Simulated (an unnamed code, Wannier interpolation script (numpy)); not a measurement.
# CaPd: Hall response at cheaper and tighter settings, part 2 of 2

Cheaper and tighter settings are run for CaPd. Which results move, and what do they cost?

unnamed code; PBEsol, plane waves, spinors with spin–orbit coupling; Wannier interpolation.

So far. Step 8 (Self-consistent run, the unnamed code): The run, held to time reversal, converged; its Fermi energy lies at 11.52 eV on this program's zero. Step 8 (Self-consistent run, the unnamed code): Against the run before, the free energy moves by -8.4 meV an atom.

### Step 9. The Wannier set

Level of this step: PBEsol plane-wave DFT on spinors with spin-orbit coupling, PAW potentials; Wannier functions (unnamed code).

The Wannier step is made anew for this run.

Trial orbitals: Ca 4s, Ca 4p, Ca 3d, Pd 5s, Pd 5p and Pd 4d (36 spinor functions). The windows are counted from the Fermi energy of the run before: outer to 32.1 eV above it, frozen to 4.0 eV.

File input.yaml:

```yaml
crystal:
  lattice:
    - [3.50568548, 0.0, 0.0]
    - [0.0, 3.50568548, 0.0]
    - [0.0, 0.0, 3.50568548]
  atoms:
    - { symbol: Ca, position: [0.0, 0.0, 0.0] }
    - { symbol: Pd, position: [0.5, 0.5, 0.5] }
kpoints:
  mp_grid: { grid: [8, 8, 8] }
scf:
  occupations: { method: fermi_dirac, width: 0.05 }
  n_extra_bands: 26
  max_iter: 120
hamiltonian:
  xc: pbesol
magnetization:
  noncollinear: true
  spin_orbit: true
checkpoint:
  read: ck
output:
  wannier:
    kmesh: [5, 5, 5]
    projections:
      - { species: Ca, l: s, shell: 4 }
      - { species: Ca, l: p, shell: 4 }
      - { species: Ca, l: d, shell: 3 }
      - { species: Pd, l: s, shell: 5 }
      - { species: Pd, l: p, shell: 5 }
      - { species: Pd, l: d, shell: 4 }
    seedname: w
    disentanglement: { window: [6.24, 43.65], frozen_window: [6.24, 15.52] }
```

Launch:

```
> dft run input.yaml --threads 2 --pin off --max-ram 5120MiB --backend cpu --events-out ev --progress --plain --runs-dir out
```

Numbers of over 12 decimals in the logs are rounded to 6 here.

Output:

```text
[...]
Crystal: 2 atoms, lattice volume = 43.084 Å³
Basis set: ecut = 420 eV, 847 PW (Γ)
Bands: 54, of which v1, the nominal top of the filled ones, is band 28 counted from 1 (27 counted from 0)
Symmetry: 48 space group operations + 48 with time reversal
[...]
k-points: 35 of 512
Projection manifold: j_resolved (fully-relativistic pseudo-atomic orbitals)
[...]
k-point 0: bands = [... 24 lower, 9.5848, 9.5848, 9.8384, 9.8384, 14.6424, 14.6424, 14.6424, 14.6424, ... 22 higher]
  k-point 1: bands = [... 24 lower, 9.5848, 9.5848, 9.8231, 9.8231, 14.5397, 14.5397, 14.5529, 14.5529, ... 22 higher]
  k-point 2: bands = [... 24 lower, 9.5597, 9.5597, 9.8163, 9.8163, 13.8670, 13.8670, 14.2818, 14.2818, ... 22 higher]
  k-point 34: bands = [... 24 lower, 10.2832, 10.2832, 11.9298, 11.9298, 12.1351, 12.1351, 12.1351, 12.1351, ... 22 higher]
[key lines of the parts left out:]
SCF converged after 3 iterations
Magnetization: |M| = 0.0000 μB,  M = (+0.0000, +0.0000, +0.0000) μB
Free energy (F): -8703.647396 eV
Fermi energy:    11.516023 eV
```

Elapsed: 16 s, on 2 threads of Arm Neoverse V2, shared host; peak memory 0.69 GiB; 28 s of CPU time.

The run warns that some states missed the solver's threshold; the test on the path below shows whether that reached the model.

The run wrote the overlaps, projections and energies for the next step.

### Step 10. Berry-phase sums

The script again builds its own model from the overlaps and sums it.

File berry.in:

```
seed = w
model = projections
fermi_energy = 11.51604
temperature = 100
threads = 2
electrons = 12
meshes = 20 20 20  50 50 50  70 70 70
reduce_mesh = true
outer_window = 6.24 42.29
frozen_window = 6.24 15.52
subspace_iterations = 15
spread_steps = 150
start = atomic
broadening = 0.1
bands_file = bands.tsv
path = 0 0 0  0 0.5 0  0.5 0.5 0  0 0 0  0.5 0.5 0.5  0 0.5 0
check_window = 1.5
```

Launch:

```
> python berry.py berry.in
```

Output:

```text
Wannier interpolation of Berry-phase quantities

 bands 82, functions 36, k-points 125 (5 5 5), neighbours 6
 states in the outer window: 58 to 64; frozen: 16 to 20
 subspace: Omega_I = 36.3845 A^2 after 15 iterations; least singular value of the projections 2.02e-02; spread descent 49 steps; share on the trial orbitals 0.9875
 total spread 59.5332 A^2
   n      centre (A)                     spread (A^2)
   1    0.0000    0.0000    0.0000     2.0474
   2    0.0000    0.0000    0.0000     2.0474
   3    0.0000    0.0000    0.0000     2.8960
   4    0.0000    0.0000    0.0000     2.8960
   5    0.0000    0.0000    0.0000     2.8962
   6    0.0000    0.0000    0.0000     2.8962
[...]
sums are averaged over 96 operations of the point group (48 with time reversal)
 Fermi level of the model for 12 electrons at 100 K: 11.6202 eV (+104 meV from the typed one)

 bands on the path within 1.5 eV of the Fermi level: miss against the run's own, r.m.s. 33.6 meV, largest 70 meV (412 levels)
 model ready after 16 s

 anomalous Hall conductivity at the Fermi level (S/cm)
   mesh            T = 0: yz          zx          xy    |  T: yz          zx          xy       seconds   points summed
   20   20   20          0.0         0.0         0.0  |         0.0         0.0         0.0      10.0      8000
   50   50   50          0.0         0.0         0.0  |         0.0         0.0         0.0       9.5      7000
   70   70   70          0.0         0.0         0.0  |         0.0         0.0         0.0      18.3     15000
 mesh 20 20 20: spin Hall z:xy x:yz y:zx     143.9     143.9     143.9; orbital    -508.0    -508.0    -508.0; Nernst   0.000   0.000   0.000
 mesh 50 50 50: spin Hall z:xy x:yz y:zx     140.6     140.6     140.6; orbital    -481.6    -481.6    -481.6; Nernst   0.000   0.000   0.000
 mesh 70 70 70: spin Hall z:xy x:yz y:zx     142.1     142.1     142.1; orbital    -487.4    -487.4    -487.4; Nernst   0.000   0.000   0.000
 largest part removed by the averaging on the shifted mesh 20 20 20 (noise of model and mesh): ahc 0, shc 8, ohc 74

 at the Fermi level, T = 100 K: states below 11.998, density of states 0.795 /eV a cell
[...]
plasma energies xx yy zz (eV):    4.734    4.734    4.734
[...]
spin Hall conductivity ((hbar/e) S/cm); rows current, columns field
   x         0.0        0.0        0.0
             0.0        0.0      142.1
             0.0     -142.1        0.0
   y         0.0        0.0     -142.1
             0.0        0.0        0.0
           142.1        0.0        0.0
   z         0.0      142.1        0.0
          -142.1        0.0        0.0
             0.0        0.0        0.0
 orbital (atom-centred) Hall conductivity ((hbar/e) S/cm); rows current, columns field
   x         0.0        0.0        0.0
             0.0        0.0     -487.4
             0.0      487.4        0.0
   y         0.0        0.0      487.4
             0.0        0.0        0.0
          -487.4        0.0        0.0
   z         0.0     -487.4        0.0
           487.4        0.0        0.0
             0.0        0.0        0.0
[...]
done after 54 s
```

Elapsed: 54 s, on 2 threads; peak memory 0.57 GiB; 96 s of CPU time.

Counting electrons on the dense mesh moves the Fermi energy by +104 meV from the typed one; the mesh and smearing of the self-consistent run and the miss of the model all enter. All sums of the script use the moved value.

The model follows the run's bands within 1.5 eV of the Fermi energy to 34 meV r.m.s. and 70 meV at worst, inside the 50 and 400 meV that were set as limits.

On the meshes from coarse to fine the spin Hall component z:xy at 100 K reads 144, 141 and 142 (hbar/e) S/cm. The last step changes it by about 1 %, so at the Fermi energy the sum has settled for this model.

### Step 11. Trends

```tsv
run	spin Hall conductivity ((hbar/e) S/cm)	miss along the path near the Fermi energy, r.m.s. (eV)	core-minutes
420 eV, SCF 6×6×6, Wannier 4×4×4	142	0.0291	1.8
420 eV, SCF 8×8×8, Wannier 5×5×5	142	0.0336	2.8
```

The runs together, line z:xy. The spin Hall conductivity, z:xy by shift of the Fermi energy, zero at the neutral filling; values in (hbar/e) S/cm:

```tsv
shift of the Fermi energy (eV)	420 eV, SCF 6×6×6, Wannier 4×4×4	420 eV, SCF 8×8×8, Wannier 5×5×5
-1.50	191	192
-1.35	163	166
-1.20	140	142
-1.05	126	127
-0.95	122	123
-0.80	126	126
-0.65	153	145
-0.50	251	228
-0.35	1180	1098
-0.20	239	251
-0.05	154	152
0.00	142	142
0.05	136	134
0.20	136	131
0.35	183	169
0.50	163	191
0.65	83.2	118
0.80	67.3	85
0.95	60.9	70.9
1.05	57.8	63.7
1.20	50.5	51.7
1.35	20.9	16
1.50	-80.6	-111
```

### Step 12. Summary of results

| Property | Result |
| --- | --- |
| spin Hall conductivity z:xy, 420 eV, SCF 6×6×6, Wannier 4×4×4 | 142 (hbar/e) S/cm |
| spin Hall conductivity z:xy, 420 eV, SCF 8×8×8, Wannier 5×5×5 | 142 (hbar/e) S/cm |

Runs whose values don't stand are left out. From the first to the last of the runs compared the spin Hall conductivity goes from 142 to 142 (hbar/e) S/cm, at 1.5 times the cost; the last two runs agree within 1 %. The key l_leaves_out is set in some of the runs alone, so the orbital Hall values in their logs rest on different operators. Only the intrinsic part is computed; wherever there are carriers, scattering adds side-jump and skew parts of either sign. The cell comes from a database of computed structures and need not be a phase that has been made.

[Logs and program files are shortened in this print: banners, set-up blocks, solver, clock and traceback lines can be left out without a mark of their own.]

[Logs are printed without paths, hosts, clocks, repeated set-up lines and the standing remarks that a program may print on its own settings, such as how far it seeks lower states.]

[Hosts, paths, dates, database ids (printed as entryN), source tags and the programs' standing remarks are cut or masked in the printed files.]

[Where a cell is said to come from a database of computed structures, the database is the Materials Project.]

[Lattice constants of own cells that a recipe calls measured were typed without a cited source.]
